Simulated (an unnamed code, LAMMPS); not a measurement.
# Glassy 63SiO2-16Na2O-21K2O (mol %) (114 atoms) in motion

Aim: follow glassy 63SiO2-16Na2O-21K2O (mol %) (114 atoms) for a short time with forces from DFT, then look at structure and electrons in the last frame.

Program: the unnamed code. Level of theory: Kohn-Sham DFT, r2SCAN, PAW (set soft_2), plane waves. Results are calculated unless marked as measured.

### Step 1. Set-up

The cell holds 114 atoms: 24 Si, 12 Na, 16 K and 62 O. Cell: a = 11.776 Å, b = 11.776 Å, c = 11.776 Å, α = 90.0°, β = 90.0°, γ = 90.0°. 114 atoms (24 Si, 12 Na, 16 K, 62 O) placed at random at 2.46 g/cm³, melted at 4000 K for 10 ps at fixed volume with the Morse and Coulomb pair potential with partial charges (Pedone, Malavasi, Menziani, Cormack and Segre, J. Phys. Chem. B 110, 11780 (2006)). Quenched from 4000 K to 300 K at 10 K/ps and fixed volume, held 10 ps at zero pressure.

Limits known from the start: The quench rate of 10 K/ps is orders of magnitude faster than experiment, which tends to freeze in extra defects. The network of bonds at the start is that of the classical potential that made the cell. The Brillouin zone is sampled at Γ only, in a cell whose shortest periodic width is 12 Å.

### Step 2. Making the structure

A classical potential supplies the starting structure, since it reaches far longer times than DFT.

This step: classical MD, Morse and Coulomb pair potential with partial charges (Pedone, Malavasi, Menziani, Cormack and Segre, J. Phys. Chem. B 110, 11780 (2006)) (LAMMPS 22 Jul 2025 - Update 4).

Input file in.lmp:

```
# melt-quench of Si24Na12K16O62
units metal
atom_style charge
boundary p p p
region box block 0 12.0084 0 12.0084 0 12.0084
create_box 4 box
mass 1 28.0850   # Si
mass 2 22.9898   # Na
mass 3 39.0983   # K
mass 4 15.9990   # O
create_atoms 1 random 24 254150 NULL overlap 1.5 maxtry 2000
create_atoms 2 random 12 254157 NULL overlap 1.5 maxtry 2000
create_atoms 3 random 16 254164 NULL overlap 1.5 maxtry 2000
create_atoms 4 random 62 254171 NULL overlap 1.5 maxtry 2000
pair_style hybrid/overlay pedone 5.5 coul/long 8.0
pair_coeff * * coul/long
pair_coeff 1 4 pedone 0.340554 2.006700 2.100000 1   # Si-O
pair_coeff 2 4 pedone 0.023363 1.763867 3.006315 5   # Na-O
pair_coeff 3 4 pedone 0.011612 2.062605 3.305308 5   # K-O
pair_coeff 4 4 pedone 0.042395 1.379316 3.618701 22   # O-O
set type 1 charge 2.4
set type 2 charge 0.6
set type 3 charge 0.6
set type 4 charge -1.2
kspace_style pppm 1.0e-4
neigh_modify delay 0 every 1 check yes
thermo_style custom step time temp pe press density
thermo_modify norm yes
timestep 0.002
thermo 100
min_style cg
minimize 1e-4 1e-4 200 2000
reset_timestep 0
velocity all create 4000 254151 mom yes dist gaussian
# [... 11 lines left out ...]
fix md all nvt temp 4000 300 0.2
run 185000 post no
unfix md
thermo 1666
fix md all npt temp 300 300 0.2 iso 0 0 2
run 5000 post no
unfix md
write_dump all custom glass.dump id type xs ys zs modify sort id
```

Run with:

```sh
lmp -in in.lmp -log none -nocite
```

Log:

```text
LAMMPS (22 Jul 2025 - Update 4)
Created orthogonal box = (0 0 0) to (12.0084 12.0084 12.0084)
Created 24 atoms
Created 12 atoms
Created 16 atoms
Created 62 atoms
PPPM initialization ...
  G vector (1/distance) = 0.37329855
  grid = 12 12 12
  estimated relative force accuracy = 7.1281532e-05
   Step          Time           Temp          PotEng         Press         Density
         0   0              0             -3.957727       404133.57      2.4620222
        90   0.18           0             -12.317813      4426.3485      2.4620222
Minimization stats:
  Stopping criterion = energy tolerance
  Energy initial, next-to-last, final =
     -3.95772697607001  -12.3166754887125   -12.317813218602
  Force two-norm initial, final = 270.8711 3.1426765
  Iterations, force evaluations = 90 117
   Step          Time           Temp          PotEng         Press         Density
         0   0              4000          -12.317813      40464.851      2.4620222
       500   1              2058.4037     -12.144978      20658.391      2.4620222
      1000   2              2174.4203     -12.190259      31749.287      2.4620222
   Step          Time           Temp          PotEng         Press         Density
      1000   2              2174.4203     -12.190259      31749.287      2.4620222
      1666   3.332          4013.4423     -11.856884      45199.484      2.4620222
      2499   4.998          3876.8063     -11.938963      38288.958      2.4620222
      3332   6.664          4122.7586     -11.890429      51552.91       2.4620222
      4165   8.33           4505.8336     -11.970461      64235.054      2.4620222
      4998   9.996          4325.5932     -11.911316      21526.8        2.4620222
      5831   11.662         3781.4143     -11.803748      88379.155      2.4620222
[... 1 line left out ...]
   Step          Time           Temp          PotEng         Press         Density
[... 12 lines left out ...]
   Step          Time           Temp          PotEng         Press         Density
[... 1 line left out ...]
    191590   383.18         280.07217     -12.497973     -4240.5825      2.6260288
    193256   386.512        317.58718     -12.494868     -9138.1769      2.5456258
    194922   389.844        337.15169     -12.496271      4069.2225      2.5740917
    196000   392            344.2302      -12.49827       1833.3919      2.6107434
```

### Step 3. Single point at the start

The forces at the start show how far the geometry lies from a minimum of this functional.

Input file input.yaml:

```yaml
crystal:
  lattice:
    - [11.77591, 0.0, 0.0]
    - [0.0, 11.77591, 0.0]
    - [0.0, 0.0, 11.77591]
  atoms:
    - { symbol: Si, position: [0.01356, 0.4788, 0.82628] }
    - { symbol: Si, position: [0.46603, 0.53226, 0.19629] }
    - { symbol: Si, position: [0.06229, 0.45726, 0.57109] }
    - { symbol: Si, position: [0.44582, 0.50217, 0.75653] }
    - { symbol: Si, position: [0.6039, 0.13578, 0.78829] }
    - { symbol: Si, position: [0.6068, 0.10844, 0.20347] }
    - { symbol: Si, position: [0.47116, 0.70104, 0.39779] }
    - { symbol: Si, position: [0.31045, 0.02422, 0.49389] }
    - { symbol: Si, position: [0.00504, 0.8813, 0.34948] }
    - { symbol: Si, position: [0.41546, 0.28132, 0.30045] }
    - { symbol: Si, position: [0.93387, 0.04684, 0.03085] }
    - { symbol: Si, position: [0.27916, 0.59858, 0.55046] }
    - { symbol: Si, position: [0.92669, 0.64595, 0.23168] }
    - { symbol: Si, position: [0.7432, 0.04574, 0.58119] }
    - { symbol: Si, position: [0.693, 0.79915, 0.46552] }
    - { symbol: Si, position: [0.95001, 0.26778, 0.18506] }
    - { symbol: Si, position: [0.35286, 0.06859, 0.74438] }
    - { symbol: Si, position: [0.82808, 0.09398, 0.34358] }
    - { symbol: Si, position: [0.42513, 0.93374, 0.26981] }
    - { symbol: Si, position: [0.1477, 0.83142, 0.58175] }
    - { symbol: Si, position: [0.84262, 0.58059, 0.47208] }
    - { symbol: Si, position: [0.70292, 0.93178, 0.93549] }
    - { symbol: Si, position: [0.17422, 0.94778, 0.14991] }
    - { symbol: Si, position: [0.21468, 0.20812, 0.1468] }
    - { symbol: Na, position: [0.84512, 0.31424, 0.49126] }
    - { symbol: Na, position: [0.50872, 0.23993, 0.57295] }
    - { symbol: Na, position: [0.1234, 0.20185, 0.89748] }
    - { symbol: Na, position: [0.15391, 0.9658, 0.86025] }
    - { symbol: Na, position: [0.9596, 0.51288, 0.04726] }
    - { symbol: Na, position: [0.79504, 0.85595, 0.17499] }
    - { symbol: Na, position: [0.93218, 0.9293, 0.75978] }
    - { symbol: Na, position: [0.31887, 0.30358, 0.85549] }
    - { symbol: Na, position: [0.71679, 0.43643, 0.72883] }
    - { symbol: Na, position: [0.09041, 0.23466, 0.39529] }
    - { symbol: Na, position: [0.6385, 0.71544, 0.15736] }
    - { symbol: Na, position: [0.21498, 0.69383, 0.13975] }
    - { symbol: K, position: [0.89025, 0.21441, 0.80985] }
    - { symbol: K, position: [0.45684, 0.70379, 0.9755] }
    - { symbol: K, position: [0.42468, 0.00339, 0.98899] }
    - { symbol: K, position: [0.47312, 0.33132, 0.97878] }
    - { symbol: K, position: [0.53797, 0.48839, 0.52057] }
    - { symbol: K, position: [0.05329, 0.11844, 0.62012] }
    - { symbol: K, position: [0.69183, 0.42824, 0.27815] }
    - { symbol: K, position: [0.96804, 0.78649, 0.98729] }
    - { symbol: K, position: [0.26488, 0.30128, 0.59864] }
    - { symbol: K, position: [0.75812, 0.34148, 0.98394] }
    - { symbol: K, position: [0.19456, 0.46066, 0.30007] }
    - { symbol: K, position: [0.54372, 0.81576, 0.73514] }
    - { symbol: K, position: [0.90026, 0.71699, 0.71433] }
    - { symbol: K, position: [0.71831, 0.62522, 0.92542] }
    - { symbol: K, position: [0.20005, 0.49888, 0.03649] }
    - { symbol: K, position: [0.22277, 0.73191, 0.84559] }
    - { symbol: O, position: [0.57323, 0.73525, 0.48541] }
    - { symbol: O, position: [0.09002, 0.2701, 0.18937] }
    - { symbol: O, position: [0.05357, 0.85079, 0.48895] }
    - { symbol: O, position: [0.05568, 0.59609, 0.87734] }
    - { symbol: O, position: [0.73132, 0.0845, 0.25029] }
    - { symbol: O, position: [0.1939, 0.7017, 0.58301] }
    - { symbol: O, position: [0.64468, 0.10362, 0.65528] }
    - { symbol: O, position: [0.18874, 0.49668, 0.51568] }
    - { symbol: O, position: [0.77466, 0.12005, 0.46525] }
    - { symbol: O, position: [0.92773, 0.17495, 0.08899] }
    - { symbol: O, position: [0.4589, 0.37543, 0.71136] }
    - { symbol: O, position: [0.34962, 0.94502, 0.79142] }
    - { symbol: O, position: [0.97584, 0.96272, 0.1255] }
    - { symbol: O, position: [0.26219, 0.25606, 0.02984] }
    - { symbol: O, position: [0.51505, 0.6041, 0.31018] }
    - { symbol: O, position: [0.76595, 0.47621, 0.50974] }
    - { symbol: O, position: [0.87792, 0.4915, 0.80605] }
    - { symbol: O, position: [0.1792, 0.08291, 0.13516] }
    - { symbol: O, position: [0.02893, 0.34086, 0.5194] }
    - { symbol: O, position: [0.30416, 0.2299, 0.24511] }
    - { symbol: O, position: [0.70611, 0.81171, 0.33514] }
    - { symbol: O, position: [0.84969, 0.66975, 0.12844] }
    - { symbol: O, position: [0.44207, 0.39604, 0.23066] }
    - { symbol: O, position: [0.38902, 0.006, 0.3838] }
    - { symbol: O, position: [0.04796, 0.59434, 0.18824] }
    - { symbol: O, position: [0.80325, 0.00263, 0.99681] }
    [... 30 atom lines left out ...]
    - { symbol: O, position: [0.53406, 0.99087, 0.21038] }
    - { symbol: O, position: [0.60892, 0.16754, 0.08487] }
    - { symbol: O, position: [0.32119, 0.93151, 0.18319] }
    - { symbol: O, position: [0.90133, 0.97599, 0.3577] }
    - { symbol: O, position: [0.00286, 0.05379, 0.91826] }
    - { symbol: O, position: [0.16878, 0.86657, 0.0456] }
kpoints:
  mp_grid: { grid: [1, 1, 1] }
hamiltonian:
  xc: r2scan
scf:
  occupations: { method: fixed }
output:
  forces: true
```

Run with:

```sh
dft run input.yaml --threads 4 --pin off --max-ram 8192MiB --backend cpu --events-out ev --progress --plain --runs-dir out
```

Log:

```text
Engine: dft, aarch64-unknown-linux-gnu
Pseudopotentials: kind: paw
Pseudopotential: Si, paw, valence charge 4, recommended cutoff 500 eV (meta_gga), Si.paw
Pseudopotential: Na, paw, valence charge 9, recommended cutoff 500 eV (meta_gga), Na.paw
Pseudopotential: K, paw, valence charge 9, recommended cutoff 500 eV (meta_gga), K.paw
Pseudopotential: O, paw, valence charge 6, recommended cutoff 500 eV (meta_gga), O.paw
[... 6 lines on functional and potentials left out ...]
Crystal: 114 atoms, lattice volume = 1632.990 Å³
Basis set: ecut = 500 eV, 41395 PW (Γ), exchange–correlation on 360×360×360 points (64 copies of the dense FFT grid, shifted against one another)
Bands: 474, of which v1, the nominal top of the filled ones, is band 360 counted from 1 (359 counted from 0)
Symmetry: 1 space group operations
Space group: P1 (ITA 1), of the structure as read, at distance tolerance 1.2e-4 Å
k-points: 1
[... 13 lines on functional and potentials left out ...]
Initial density: superposition of atomic densities (neutral atoms: chi_scale 0, normalization atom), corrected by the library's trained network
Initial wavefunctions: pseudopotential atomic-orbital guess
Functional: x = r2scan, c = r2scan; τ floored in thin density (d = 2e-4 eV/Å³)
SCF iter   1: F=—  HF=-93256.105423 eV  |F-HF|=—  |Δ(HF+E_count)|=         —  Δρ=7.75e-3  dr2=9.77e-1  dr2_τ=7.42e0  ethr=1.77e-3  ⟨swp⟩=5.0  Hψ=1550  notcnv=0  defer=112
preconditioner: auto → Resta (q_TF=auto, 2.380 Å⁻¹)  ε∞=2.6  [insulator: Δε(μ)=3.738 eV  Ē_g=18.584 eV  n_scr=364 (ndim 8)  ℏωp=23.7 eV  f_vac=0.114  ε∞_Penn≈2.6]
SCF iter   2: F=—  HF=-93258.843922 eV  |F-HF|=—  |Δ(HF+E_count)|=    2.74e0  Δρ=4.40e-3  dr2=2.12e-1  dr2_τ=2.26e-2  ethr=1.36e-4  ⟨swp⟩=3.0  Hψ=821  notcnv=0  defer=112
SCF iter   3: F=—  HF=-93258.814260 eV  |F-HF|=—  |Δ(HF+E_count)|=   2.97e-2  Δρ=1.11e-3  dr2=1.87e-2  dr2_τ=2.43e-3  ethr=2.94e-5  ⟨swp⟩=2.0  Hψ=569  notcnv=0  defer=110
automatic band count: iteration 3 solves 472 bands in place of 474: the levels show a gap, and the empty bands left out lie too high to hold charge; the band table lists the bands solved (type scf.n_extra_bands for more)
SCF iter   4: F=—  HF=-93258.812531 eV  |F-HF|=—  |Δ(HF+E_count)|=   1.73e-3  Δρ=4.36e-4  dr2=2.39e-3  dr2_τ=4.18e-4  ethr=2.60e-6  ⟨swp⟩=2.0  Hψ=643  notcnv=0  defer=110
SCF iter   5: F=—  HF=-93258.812300 eV  |F-HF|=—  |Δ(HF+E_count)|=   2.31e-4  Δρ=1.29e-4  dr2=2.67e-4  dr2_τ=3.11e-5  ethr=3.32e-7  ⟨swp⟩=2.0  Hψ=627  notcnv=0  defer=110
SCF iter   6: F=—  HF=-93258.812391 eV  |F-HF|=—  |Δ(HF+E_count)|=   9.15e-5  Δρ=4.92e-5  dr2=3.62e-5  dr2_τ=4.84e-6  ethr=3.70e-8  ⟨swp⟩=2.0  Hψ=707  notcnv=0  defer=109
SCF iter   7: F=—  HF=-93258.812998 eV  |F-HF|=—  |Δ(HF+E_count)|=   6.07e-4  Δρ=1.65e-5  dr2=4.17e-6  dr2_τ=5.68e-7  ethr=5.03e-9  ⟨swp⟩=2.0  Hψ=750  notcnv=0  defer=106
SCF iter   8: F=—  HF=-93258.813000 eV  |F-HF|=—  |Δ(HF+E_count)|=   1.60e-6  Δρ=6.47e-6  dr2=6.55e-7  dr2_τ=9.21e-8  ethr=5.79e-10  ⟨swp⟩=2.0  Hψ=663  notcnv=0  defer=107
SCF iter   9: F=-93258.813000 eV  HF=-93258.813000 eV  |F-HF|=2.34e-8  |Δ(HF+E_count)|=   1.53e-7  Δρ=1.98e-6  dr2=6.39e-8  dr2_τ=8.72e-9  ethr=1.39e-11  ⟨swp⟩=3.0  Hψ=1500  notcnv=0
SCF 1 converged in 9 iterations: F = -93258.813000 eV  dr2 = 6.39e-8
  greatest PAW one-centre occupation: 1.000 electrons in one spin orbital (limit 2), on the Na atom at site 28 (counted from 0), in its partial waves of l = 0
SCF converged after 9 iterations
Free energy (F): -93258.813000 eV
Harris-Foulkes:  -93258.813000 eV  (|F-HF|=2.34e-8)
Internal energy: -93258.813000 eV  (E = F + TS)
E sigma→0 (E₀):  -93258.813000 eV
Fermi energy:    4.337869 eV
--- Per-component energies (eV) ---
  E_band       = -5860.915370
  E_kinetic    = 17779.194934
  E_local      = -53309.665051  (includes V_loc(G=0)·N_el)
  E_nonlocal   = 5103.392311
  E_hartree    = 19419.199423
  E_xc         = -8465.137913
  E_vxc        = -11555.137135  (∫ρ·V_xc dr)
  E_paw        = -38259.606994  (= ΣΔE_a)
  E_vpaw       = -3455.292842  (= ΣTr[D̂ρ^β])
  E_aug_tail   = 0.065996  (compensation charges beyond the density's cutoff)
  E_vtau       = 738.126209  (kinetic-family band-sum trace: ∫τ·v_τ [+ j·A + Jᵃ·Aᵃ] dr)
  E_ewald      = -35518.986810
  E_core_change = -7.268897  (= ΣΔE_core)
  E_smearing   = -0.000000  (= −TS)
  E_closure    = -0.000000  (closes the sum)
  Σ components = -93258.813000   (vs F -93258.813000, Δ=0.00e0)
--- Forces (eV/Å), atoms counted from 1 ---
  atom   1  Si    -1.27821178    -0.13089489    -0.81508071
  atom   2  Si    -0.19960039    -1.14357799     1.59184014
  atom   3  Si    -1.42779224     2.49424774    -2.72932168
  atom   4  Si    -2.32218067    -0.66041007     1.01882299
  atom   5  Si     2.40858534    -1.63284771    -0.55589875
  atom   6  Si    -2.62370478     1.83838704    -0.76447826
  atom   7  Si     2.00055173     1.93530793    -1.90341334
  atom   8  Si    -2.06720621    -1.68173160     0.04318625
  atom   9  Si     1.61654134    -1.11338153     0.89021826
  atom  10  Si     3.67391723    -0.81719882     1.28613626
  atom  11  Si    -1.94533357     0.05096439     1.94271207
  atom  12  Si    -1.25877273     0.54904065     3.50697281
  atom  13  Si     2.73014090     0.02710521     1.68181274
  atom  14  Si    -2.45911861    -2.11568896    -2.05406289
[...]
atom 113  O      1.07531334     0.19557694    -2.46436819
  atom 114  O      0.39920579    -1.34129395    -1.66248990
  max |Σ_I F_I| component: 2.54e-4 eV/Å
```

Wall time 94 s (4 threads of Arm Neoverse N1, shared host); peak memory 4.6 GiB; 6.2 min of CPU time.

Numbers from this run:

- free energy: -93258.8130 eV
- free energy per atom: -818.0598 eV/atom
- SCF cycles: 9
- r.m.s. force component: 1.269 eV/Å
- longest force: 4.979 eV/Å
- Fermi energy: 4.338 eV

The r.m.s. force component of 1.3 eV/Å sets the starting point.

Neighbours are counted within 2.12 Å (O-Si), 3.38 Å (O-K), 2.98 Å (O-Na).

Length of the force by element and coordination:

```csv
element,coordination,atoms,mean length of the force (eV/Å),spread,least,most
K,all,16,0.684,0.450,0.126,1.82
K,5,3,0.686,0.135,0.550,0.871
K,6,7,0.656,0.430,0.175,1.48
K,7,3,0.499,0.346,0.126,0.961
K,8,2,1.08,0.738,0.347,1.82
K,9,1,0.631,0,0.631,0.631
Na,all,12,0.949,0.451,0.386,1.95
Na,3,1,1.95,0,1.95,1.95
Na,4,5,0.827,0.428,0.386,1.62
Na,5,5,0.828,0.256,0.53,1.26
Na,8,1,1.17,0,1.17,1.17
O,all,62,1.88,1.06,0.437,4.85
O,2,6,1.96,1.40,0.489,4.77
O,3,18,1.55,0.709,0.545,3.35
O,4,14,1.98,0.994,0.715,4.75
O,5,11,1.59,0.640,0.455,2.62
O,6,13,2.41,1.35,0.437,4.85
Si,all,24,3.02,0.923,0.786,4.98
```

(Continued in part 2 of 3.)

[Logs are printed without paths, hosts, clocks, repeated set-up lines and the standing remarks that a program may print on its own settings, such as how far it seeks lower states.]

[Hosts, paths, dates, database ids (printed as entryN), source tags and the programs' standing remarks are cut or masked in the printed files.]
